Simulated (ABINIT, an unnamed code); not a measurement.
# Quasiparticle gap of BaZnBO3F (P-6) in ABINIT, part 2 of 3

How does a plane-wave GW calculation on BaZnBO3F (P-6) run from the first input to the gap?

ABINIT 10.8.3; LDA and many-body steps on it, plane waves. Known limits of the many-body steps: not at the basis limit; d shell near the gap, gap tends to lie low; no spin-orbit coupling; coarse k mesh.

So far. Step 2 (Ground state): The gap is indirect, with the least direct gap 0.60 eV higher.

## 3. Bands along the symmetry lines

Level of this step: DFT, LDA, plane waves, norm-conserving pseudopotentials (ABINIT).

Levels along a band path, at the cheap level, show where the edges lie and whether the meshes to come will hold them.

The input, run.abi:

```
acell 3*1.0 Angstrom
rprim 
  5.065789999979 0.000000000005 0.000000000000
  -2.532894999994 4.387102830216 0.000000000000
  0.000000000000 0.000000000000 4.279990000000
ntypat 5
znucl 56 30 5 8 9
natom 7
typat 1 2 3 4 4 4 5
xred 
  0.000000000000 0.000000000000 0.000000000000
  0.333333333333 0.666666666667 0.500000000000
  0.666666666667 0.333333333333 0.500000000000
  0.386200000000 0.313000000000 0.500000000000
  0.926800000000 0.613800000000 0.500000000000
  0.687000000000 0.073200000000 0.500000000000
  0.333333333333 0.666666666667 0.000000000000
pp_dirpath "pseudos"
pseudos "Ba.upf, Zn.upf, B.upf, O.upf, F.upf"
ecut 36
iscf -2
irdden 1
kptopt 0
nkpt 39
kpt 
  0.00000000 0.00000000 0.00000000
  0.12500000 0.00000000 0.00000000
  0.25000000 0.00000000 0.00000000
  0.37500000 0.00000000 0.00000000
  0.50000000 0.00000000 0.00000000
  0.45833333 0.08333333 0.00000000
  0.41666666 0.16666666 0.00000000
  0.37500000 0.25000000 0.00000000
  0.33333333 0.33333333 0.00000000
  0.25000000 0.25000000 0.00000000
  0.16666666 0.16666666 0.00000000
  0.08333333 0.08333333 0.00000000
  0.00000000 0.00000000 0.00000000
  0.00000000 0.00000000 0.12500000
  0.00000000 0.00000000 0.25000000
  0.00000000 0.00000000 0.37500000
  0.00000000 0.00000000 0.50000000
  0.12500000 0.00000000 0.50000000
  0.25000000 0.00000000 0.50000000
  0.37500000 0.00000000 0.50000000
  0.50000000 0.00000000 0.50000000
  0.45833333 0.08333333 0.50000000
  0.41666666 0.16666666 0.50000000
  0.37500000 0.25000000 0.50000000
  0.33333333 0.33333333 0.50000000
  0.25000000 0.25000000 0.50000000
  0.16666666 0.16666666 0.50000000
  0.08333333 0.08333333 0.50000000
  0.00000000 0.00000000 0.50000000
  0.50000000 0.00000000 0.50000000
  0.50000000 0.00000000 0.37500000
  0.50000000 0.00000000 0.25000000
  0.50000000 0.00000000 0.12500000
  0.50000000 -0.00000000 0.00000000
  0.33333333 0.33333333 0.50000000
  0.33333333 0.33333333 0.37500000
  0.33333333 0.33333333 0.25000000
  0.33333333 0.33333333 0.12500000
  0.33333333 0.33333333 0.00000000
istwfk *1
nband 36
nbdbuf 2
tolwfr 1e-08
nstep 40
prtwf 0
prtvol 0
indata_prefix "in"
outdata_prefix "out"
tmpdata_prefix "tmp"
```

On the command line:

```bash
$ OMP_NUM_THREADS=1 mpirun -n 4 abinit run.abi > log
```

Numbers of over 12 decimals in the logs are rounded to 6 here.

The log of the run:

```text
.Version 10.8.3 of ABINIT. v10.8.2 released Aug 2026.

 Symmetries : space group P-6 (#174); Bravais hP (primitive hexag.)
[... echo of the input left out ...]
== DATASET  1 ==================================================================
-   mpi_nproc: 4, omp_nthreads: 1 (-1 if OMP is not activated)

--- !DatasetInfo
iteration_state: {dtset: 1, }
dimensions: {natom: 7, nkpt: 39, mband: 36, nsppol: 1, nspinor: 1, nspden: 1, mpw: 6682, }
cutoff_energies: {ecut:  36.0, pawecutdg:  -1.0, }
electrons: {nelect:   5.80000000E+01, charge:   0.00000000E+00, occopt:   1.00000000E+00, tsmear:   1.00000000E-02, }

 Real(R)+Recip(G) space primitive vectors, cartesian coordinates (Bohr,Bohr^-1):
 R(1)=  9.5729557  0.0000000  0.0000000  G(1)=  0.1044609  0.0603106  0.0000000
 R(2)= -4.7864779  8.2904228  0.0000000  G(2)=  0.0000000  0.1206211  0.0000000
 R(3)=  0.0000000  0.0000000  8.0880089  G(3)=  0.0000000  0.0000000  0.1236398
 Unit cell volume ucvol=  6.4189553E+02 bohr^3
 Angles (23,13,12)=  9.00000000E+01  9.00000000E+01  1.20000000E+02 degrees

 getcut: wavevector=  0.0000  0.0000  0.0000  ngfft=  54  54  45
         ecut(hartree)=     36.000   => boxcut(ratio)=   2.01416

--- Pseudopotential description ------------------------------------------------
- Ba Generated using ONCVPSP code by D. R. Hamann
- 56.00000  10.00000  180309                  znucl, zion, pspdat
12 -1012 2 -1 1912                            pspcod,pspxc,lmax,lloc,mmax
     nproj     2     2     2
  pspatm : epsatm=   25.95172157
         --- l  ekb(1:nproj) -->
             0    6.668455    0.685657
             1    5.046948    0.410312
             2    2.551809    0.419281
 pspatm: atomic psp has been read  and splines computed

- Zn Generated using ONCVPSP code by D. R. Hamann
- 30.00000  20.00000  180309                  znucl, zion, pspdat
12 -1012 2 -1 1296                            pspcod,pspxc,lmax,lloc,mmax
     nproj     2     2     2
  pspatm : epsatm=   26.73031766
         --- l  ekb(1:nproj) -->
[...]
pspatm: atomic psp has been read  and splines computed

- B Generated using ONCVPSP code by D. R. Hamann
-  5.00000   3.00000  180309                  znucl, zion, pspdat
12 -1012 1 -1 1498                            pspcod,pspxc,lmax,lloc,mmax
     nproj     2     2     0
  pspatm : epsatm=    3.19369156
         --- l  ekb(1:nproj) -->
[...]
pspatm: atomic psp has been read  and splines computed

- O Generated using ONCVPSP code by D. R. Hamann
-  8.00000   6.00000  201201                  znucl, zion, pspdat
12 -1012 2 -1 926                             pspcod,pspxc,lmax,lloc,mmax
     nproj     2     2     1
  pspatm : epsatm=    6.27558587
         --- l  ekb(1:nproj) -->
[...]
2   -1.033686
 pspatm: atomic psp has been read  and splines computed

- F Generated using ONCVPSP code by D. R. Hamann
[...]
Non-SCF case, kpt   38 (  0.33333  0.33333  0.12500), residuals and eigenvalues=
[...]
Non-SCF case, kpt   39 (  0.33333  0.33333  0.00000), residuals and eigenvalues=
[...]
4.2502E-02  5.3543E-02  6.7256E-02  8.9840E-02  1.1576E-01  2.9663E-01
  3.4301E-01  3.6963E-01  3.7540E-01  4.0937E-01  4.1666E-01  4.2332E-01

--- !ResultsGS
iteration_state: {dtset: 1, }
comment   : Summary of ground state results
lattice_vectors:
- [  9.5729557,   0.0000000,   0.0000000, ]
- [ -4.7864779,   8.2904228,   0.0000000, ]
- [  0.0000000,   0.0000000,   8.0880089, ]
lattice_lengths: [   9.57296,    9.57296,    8.08801, ]
lattice_angles: [ 90.000,  90.000, 120.000, ] # degrees, (23, 13, 12)
lattice_volume:   6.4189553E+02
convergence: {deltae:  0.000E+00, res2:  0.000E+00, residm:  9.977E-09, diffor:  0.000E+00, }
etotal    :  -3.14497735E+02
entropy   :   0.00000000E+00
fermie    :   1.15760565E-01
cartesian_stress_tensor: null
pressure_GPa: null
xred      :
- [  0.0000E+00,   0.0000E+00,   0.0000E+00, Ba]
- [  3.3333E-01,   6.6667E-01,   5.0000E-01, Zn]
- [  6.6667E-01,   3.3333E-01,   5.0000E-01,  B]
- [  3.8620E-01,   3.1300E-01,   5.0000E-01,  O]
- [  9.2680E-01,   6.1380E-01,   5.0000E-01,  O]
- [  6.8700E-01,   7.3200E-02,   5.0000E-01,  O]
- [  3.3333E-01,   6.6667E-01,   0.0000E+00,  F]
cartesian_forces: null
force_length_stats: {min: null, max: null, mean: null, }

 Integrated electronic density in atomic spheres:
 ------------------------------------------------
 Atom  Sphere_radius  Integrated_density
[...]
================================================================================

 ----iterations are completed or convergence reached----

 Mean square residual over all n,k,spin=   58.010E-10; max=  99.772E-10
 reduced coordinates (array xred) for    7 atoms
[...]
0.687000000000      0.073200000000      0.500000000000
       0.333333333333      0.666666666667      0.000000000000

 cartesian coordinates (angstrom) at end:
[...]
length scales=  1.889726125908  1.889726125908  1.889726125908 bohr
              =  1.000000000000  1.000000000000  1.000000000000 angstroms
 prteigrs : about to open file out_EIG
 Eigenvalues (hartree) for nkpt=  39  k points:
 kpt#   1, nband= 36, wtk=  1.00000, kpt=  0.0000  0.0000  0.0000 (reduced coord)
[...]
kpt#   2, nband= 36, wtk=  1.00000, kpt=  0.1250  0.0000  0.0000 (reduced coord)
[...]
kpt#   3, nband= 36, wtk=  1.00000, kpt=  0.2500  0.0000  0.0000 (reduced coord)
[...]
kpt#  38, nband= 36, wtk=  1.00000, kpt=  0.3333  0.3333  0.1250 (reduced coord)
[...]
0.38040    0.40093    0.42215    0.42723
 kpt#  39, nband= 36, wtk=  1.00000, kpt=  0.3333  0.3333  0.0000 (reduced coord)
[...]
-0.04227   -0.04179   -0.01907   -0.01366   -0.01326   -0.00130    0.00235    0.00885
   0.04250    0.05354    0.06726    0.08984    0.11576    0.29663    0.34301    0.36963
   0.37540    0.40937    0.41666    0.42332

== END DATASET(S) ==============================================================
================================================================================

 -outvars: echo values of variables after computation  --------
            nband          36
             nkpt          39
          spgroup         174
 [... the other variables as echoed above ...]

 Calculation completed.
```

This step gave:

```
gap                        : 3.590 eV
k of the valence top       : 0.3333, 0.3333, 0
k of the conduction bottom : 0, 0, 0
least direct gap           : 4.188 eV
```

The gap is 3.590 eV, as in the run before at this level.

Electronic bands along the path, in eV, zero at the top of the highest filled band:

```csv
point,band 26,band 27,band 28,band 29,band 30,band 31,band 32,band 33
Γ,-1.26,-1.26,-0.60,-0.60,3.59,6.00,6.82,6.82
halfway,-1.28,-1.12,-1.01,-0.55,4.38,6.06,6.67,7.10
M,-1.47,-1.30,-0.79,-0.15,4.95,6.03,6.87,7.24
halfway,-1.56,-1.31,-0.75,-0.08,4.94,6.08,6.89,7.16
K,-1.69,-1.32,-0.71,0.00,4.92,6.18,6.91,7.07
halfway,-1.29,-1.19,-0.94,-0.47,4.56,5.97,6.75,7.05
Γ,-1.26,-1.26,-0.60,-0.60,3.59,6.00,6.82,6.82
halfway,-1.06,-0.79,-0.65,-0.65,4.49,5.99,6.97,6.97
A,-0.85,-0.74,-0.74,-0.11,5.37,6.58,7.09,7.30
halfway,-1.09,-0.92,-0.87,-0.14,5.64,6.41,6.47,7.40
L,-1.38,-1.02,-0.89,-0.16,5.58,6.35,6.59,7.30
halfway,-1.34,-1.05,-0.86,-0.17,5.61,6.31,6.51,7.14
H,-1.28,-1.10,-0.81,-0.18,5.63,6.26,6.45,7.03
halfway,-1.18,-0.94,-0.89,-0.14,5.68,6.38,6.42,7.42
A,-0.85,-0.74,-0.74,-0.11,5.37,6.58,7.09,7.30
jump to L,-1.38,-1.02,-0.89,-0.16,5.58,6.35,6.59,7.30
halfway,-1.57,-0.99,-0.93,-0.15,5.11,6.10,7.10,7.48
M,-1.47,-1.30,-0.79,-0.15,4.95,6.03,6.87,7.24
jump to H,-1.28,-1.10,-0.81,-0.18,5.63,6.26,6.45,7.03
halfway,-1.73,-0.99,-0.85,-0.09,5.04,6.20,7.05,7.49
K,-1.69,-1.32,-0.71,0.00,4.92,6.18,6.91,7.07
```

## 4. Empty states on the mesh, 3×3×2 mesh, 81 bands

The sums over transitions need many empty states on a uniform mesh; this step solves for them.

The input, run.abi:

```
acell 3*1.0 Angstrom
rprim 
  5.065789999979 0.000000000005 0.000000000000
  -2.532894999994 4.387102830216 0.000000000000
  0.000000000000 0.000000000000 4.279990000000
ntypat 5
znucl 56 30 5 8 9
natom 7
typat 1 2 3 4 4 4 5
xred 
  0.000000000000 0.000000000000 0.000000000000
  0.333333333333 0.666666666667 0.500000000000
  0.666666666667 0.333333333333 0.500000000000
  0.386200000000 0.313000000000 0.500000000000
  0.926800000000 0.613800000000 0.500000000000
  0.687000000000 0.073200000000 0.500000000000
  0.333333333333 0.666666666667 0.000000000000
pp_dirpath "pseudos"
pseudos "Ba.upf, Zn.upf, B.upf, O.upf, F.upf"
ecut 36
ngkpt 3 3 2
nshiftk 1
shiftk 0 0 0
kptopt 1
chksymbreak 0
iscf -2
irdden 1
istwfk *1
nband 81
nbdbuf 6
tolwfr 1e-09
nstep 60
prtvol 0
indata_prefix "in"
outdata_prefix "out"
tmpdata_prefix "tmp"
```

The log of the run:

```text
.Version 10.8.3 of ABINIT. v10.8.2 released Aug 2026.

 Symmetries : space group P-6 (#174); Bravais hP (primitive hexag.)
[... echo of the input left out ...]
== DATASET  1 ==================================================================
-   mpi_nproc: 4, omp_nthreads: 1 (-1 if OMP is not activated)

--- !DatasetInfo
iteration_state: {dtset: 1, }
dimensions: {natom: 7, nkpt: 6, mband: 81, nsppol: 1, nspinor: 1, nspden: 1, mpw: 6682, }
cutoff_energies: {ecut:  36.0, pawecutdg:  -1.0, }
electrons: {nelect:   5.80000000E+01, charge:   0.00000000E+00, occopt:   1.00000000E+00, tsmear:   1.00000000E-02, }

 Real(R)+Recip(G) space primitive vectors, cartesian coordinates (Bohr,Bohr^-1):
 R(1)=  9.5729557  0.0000000  0.0000000  G(1)=  0.1044609  0.0603106  0.0000000
 R(2)= -4.7864779  8.2904228  0.0000000  G(2)=  0.0000000  0.1206211  0.0000000
 R(3)=  0.0000000  0.0000000  8.0880089  G(3)=  0.0000000  0.0000000  0.1236398
 Unit cell volume ucvol=  6.4189553E+02 bohr^3
 Angles (23,13,12)=  9.00000000E+01  9.00000000E+01  1.20000000E+02 degrees

 getcut: wavevector=  0.0000  0.0000  0.0000  ngfft=  54  54  45
         ecut(hartree)=     36.000   => boxcut(ratio)=   2.01416

--- Pseudopotential description ------------------------------------------------
- Ba Generated using ONCVPSP code by D. R. Hamann
- 56.00000  10.00000  180309                  znucl, zion, pspdat
12 -1012 2 -1 1912                            pspcod,pspxc,lmax,lloc,mmax
     nproj     2     2     2
  pspatm : epsatm=   25.95172157
         --- l  ekb(1:nproj) -->
             0    6.668455    0.685657
             1    5.046948    0.410312
             2    2.551809    0.419281
 pspatm: atomic psp has been read  and splines computed

- Zn Generated using ONCVPSP code by D. R. Hamann
- 30.00000  20.00000  180309                  znucl, zion, pspdat
12 -1012 2 -1 1296                            pspcod,pspxc,lmax,lloc,mmax
     nproj     2     2     2
  pspatm : epsatm=   26.73031766
         --- l  ekb(1:nproj) -->
[...]
pspatm: atomic psp has been read  and splines computed

- B Generated using ONCVPSP code by D. R. Hamann
-  5.00000   3.00000  180309                  znucl, zion, pspdat
12 -1012 1 -1 1498                            pspcod,pspxc,lmax,lloc,mmax
     nproj     2     2     0
  pspatm : epsatm=    3.19369156
         --- l  ekb(1:nproj) -->
[...]
pspatm: atomic psp has been read  and splines computed

- O Generated using ONCVPSP code by D. R. Hamann
-  8.00000   6.00000  201201                  znucl, zion, pspdat
12 -1012 2 -1 926                             pspcod,pspxc,lmax,lloc,mmax
     nproj     2     2     1
  pspatm : epsatm=    6.27558587
         --- l  ekb(1:nproj) -->
[...]
2   -1.033686
 pspatm: atomic psp has been read  and splines computed

- F Generated using ONCVPSP code by D. R. Hamann
[...]
3.22E-10  6.57E-10  4.58E-10  8.80E-10  2.14E-10  2.42E-10  7.06E-10  6.35E-10
[...]
4.55E-05
 -4.3764E+00 -2.7094E+00 -2.7090E+00 -2.7090E+00 -8.0892E-01 -6.6316E-01
 -5.5770E-01 -5.0234E-01 -5.0234E-01 -2.6372E-01 -2.6372E-01 -2.5886E-01
 -1.1864E-01 -7.6719E-02 -7.6719E-02 -4.5189E-02 -4.3380E-02 -4.3380E-02
[...]
1.1076E+00  1.1076E+00  1.1674E+00  1.1926E+00  1.1926E+00  1.2045E+00
  1.2372E+00  1.2372E+00  1.2847E+00  1.2944E+00  1.2944E+00  1.3100E+00
[...]
prteigrs : prtvol=0 or 1, do not print more k-points.

--- !ResultsGS
iteration_state: {dtset: 1, }
comment   : Summary of ground state results
lattice_vectors:
- [  9.5729557,   0.0000000,   0.0000000, ]
- [ -4.7864779,   8.2904228,   0.0000000, ]
- [  0.0000000,   0.0000000,   8.0880089, ]
lattice_lengths: [   9.57296,    9.57296,    8.08801, ]
lattice_angles: [ 90.000,  90.000, 120.000, ] # degrees, (23, 13, 12)
lattice_volume:   6.4189553E+02
convergence: {deltae:  0.000E+00, res2:  0.000E+00, residm:  9.972E-10, diffor:  0.000E+00, }
etotal    :  -3.14497735E+02
entropy   :   0.00000000E+00
fermie    :   1.15760565E-01
cartesian_stress_tensor: null
pressure_GPa: null
xred      :
- [  0.0000E+00,   0.0000E+00,   0.0000E+00, Ba]
- [  3.3333E-01,   6.6667E-01,   5.0000E-01, Zn]
- [  6.6667E-01,   3.3333E-01,   5.0000E-01,  B]
- [  3.8620E-01,   3.1300E-01,   5.0000E-01,  O]
- [  9.2680E-01,   6.1380E-01,   5.0000E-01,  O]
- [  6.8700E-01,   7.3200E-02,   5.0000E-01,  O]
- [  3.3333E-01,   6.6667E-01,   0.0000E+00,  F]
cartesian_forces: null
force_length_stats: {min: null, max: null, mean: null, }

 Integrated electronic density in atomic spheres:
 ------------------------------------------------
 Atom  Sphere_radius  Integrated_density
[...]
================================================================================

 ----iterations are completed or convergence reached----

 Mean square residual over all n,k,spin=   52.036E-11; max=  99.716E-11
 reduced coordinates (array xred) for    7 atoms
[...]
0.687000000000      0.073200000000      0.500000000000
       0.333333333333      0.666666666667      0.000000000000

 cartesian coordinates (angstrom) at end:
    1      0.000000     0.000000     0.000000
    2     -3e-12     2.924735     2.139995
    3      2.532895     1.462368     2.139995
    4      1.163612     1.373163     2.139995
    5      3.140283     2.692804     2.139995
    6      3.294790     0.321136     2.139995
    7     -3e-12     2.924735     0.000000
 length scales=  1.889726125908  1.889726125908  1.889726125908 bohr
              =  1.000000000000  1.000000000000  1.000000000000 angstroms
 prteigrs : about to open file out_EIG
 Eigenvalues (hartree) for nkpt=   6  k points:
 kpt#   1, nband= 81, wtk=  0.05556, kpt=  0.0000  0.0000  0.0000 (reduced coord)
[...]
1.08059    1.10649    1.10758    1.10758    1.16737    1.19260    1.19260    1.20454
   1.23716    1.23716    1.28467    1.29437    1.29437    1.31004    1.34013    1.34020
   1.36881
 prteigrs : prtvol=0 or 1, do not print more k-points.

== END DATASET(S) ==============================================================
================================================================================

 -outvars: echo values of variables after computation  --------
            nband          81
             nkpt           6
          spgroup         174
 [... the other variables as echoed above ...]

 Calculation completed.
```

Numbers from this step:

- gap: 3.590 eV
- k of the valence top: 0.3333, 0.3333, 0
- k of the conduction bottom: 0, 0, 0
- least direct gap: 4.188 eV
- k points computed: 6
- lowest point of the top converged band, above the valence top: 30.47 eV

On this mesh the gap is 3.590 eV.

## 5. Screening, 3×3×2 mesh, 75 bands, screening to 98 eV

The RPA dielectric matrix is built and inverted for each q.

This step: RPA screening on LDA, plane waves, norm-conserving pseudopotentials.

Edit run.abi of step 4 so:

```diff
@@ -25,10 +25,11 @@
 chksymbreak 0
-iscf -2
-irdden 1
 istwfk *1
-nband 81
-nbdbuf 6
-tolwfr 1e-09
-nstep 60
-prtvol 0
+occopt 1
+irdwfk 1
+optdriver 3
+nband 75
+ecuteps 3.6
+inclvkb 2
+awtr 1
+symchi 1
 indata_prefix "in"
```

The log of the run:

```text
.Version 10.8.3 of ABINIT. v10.8.2 released Aug 2026.

 Symmetries : space group P-6 (#174); Bravais hP (primitive hexag.)
[... echo of the input left out ...]
== DATASET  1 ==================================================================
-   mpi_nproc: 4, omp_nthreads: 1 (-1 if OMP is not activated)

--- !DatasetInfo
iteration_state: {dtset: 1, }
dimensions: {natom: 7, nkpt: 6, mband: 75, nsppol: 1, nspinor: 1, nspden: 1, mpw: 6682, }
cutoff_energies: {ecut:  36.0, pawecutdg:  -1.0, }
electrons: {nelect:   5.80000000E+01, charge:   0.00000000E+00, occopt:   1.00000000E+00, tsmear:   1.00000000E-02, }

 SCREENING: Calculation of the susceptibility and dielectric matrices

 Based on a program developped by R.W. Godby, V. Olevano, G. Onida, and L. Reining.
 Incorporated in ABINIT by V. Olevano, G.-M. Rignanese, and M. Torrent.
.Using double precision arithmetic ; gwpc =  8

[... cell and pseudopotentials left out ...]
--------------------------------------------------------------------------------

 ==== K-mesh for the wavefunctions ====
 Number of points in the irreducible wedge :     6
[... list of points left out ...]
 Together with  6 symmetry operations and time-reversal symmetry
 yields    18 points in the full Brillouin Zone.

 ==== Q-mesh for the screening function ====
 Number of points in the irreducible wedge :     6
[... list of points left out ...]
 Together with  6 symmetry operations and time-reversal symmetry
 yields    18 points in the full Brillouin Zone.

 setmesh: FFT mesh size selected  =    30x   30x   30
          total number of points  =        27000

 vcoul_init : cutoff-mode = AUXILIARY_FUNCTION
 q-points for optical limit:   1
     1)      0.000010    0.000020    0.000030

- screening: taking advantage of time-reversal symmetry
- Maximum band index for partially occupied states nbvw = 29
- Remaining bands to be divided among processors   nbcw = 46
- Number of bands treated by each node ~11

 Number of electrons calculated from density =   58.0000; Expected =   58.0000
 average of density, n =  0.090357
 r_s =    1.3824
 omega_plasma =   28.9960 [eV]

 calculating chi0 at frequencies [eV] :
  1    0.000000E+00    0.000000E+00
  2    0.000000E+00    2.899596E+01

--------------------------------------------------------------------------------
  q-point number  1        q = ( 0.000000, 0.000000, 0.000000) [r.l.u.]
--------------------------------------------------------------------------------
[... chi0 elements left out ...]
 For q-point:  0.000010 0.000020 0.000030
  dielectric constant =   2.8971
  dielectric constant without local fields =   3.1590

  Average fulfillment of the sum rule on Im[epsilon] for q-point    1 :     29.54  [%]
[... wings left out ...]
  q-point number  2        q = ( 0.333333, 0.000000, 0.000000) [r.l.u.]
--------------------------------------------------------------------------------
[... chi0 elements left out ...]
  Average fulfillment of the sum rule on Im[epsilon] for q-point    2 :     39.19  [%]

 [... 4 further q-points ...]
```

Numbers from this step:

| Property | Result |
| --- | --- |
| ε∞ with local fields, on this mesh, along the program's q direction | 2.897 |
| the same without local fields | 3.159 |
| plasma frequency | 29.00 eV |
| plane waves in the screening matrix | 205 |

Local fields lower ε∞ by 8 %. On a Γ-centred mesh this coarse the value itself is usually too large, while a short band sum pulls it down.

(Continued in part 3 of 3.)

[Paths, hosts, dates, memory and timing lines, banners, echoed tables and standing remarks are left out of the program output.]

[Logs are printed without paths, hosts, clocks, repeated set-up lines and the standing remarks that a program may print on its own settings, such as how far it seeks lower states.]

[Runs of the session that timed out or met a known fault of the program may be left out.]

[Hosts, paths, dates, database ids (printed as entryN), source tags and the programs' standing remarks are cut or masked in the printed files.]

[G0W0 gaps are taken among the corrected bands and points alone; a level outside them can change the order at an edge.]

[Where the unnamed code stands beside ABINIT at settings called matched, ABINIT's density can come from a denser mesh and the files from another edition; pairs whose starting gaps differed by over 0.03 eV were left out, so agreement reads better than it is.]
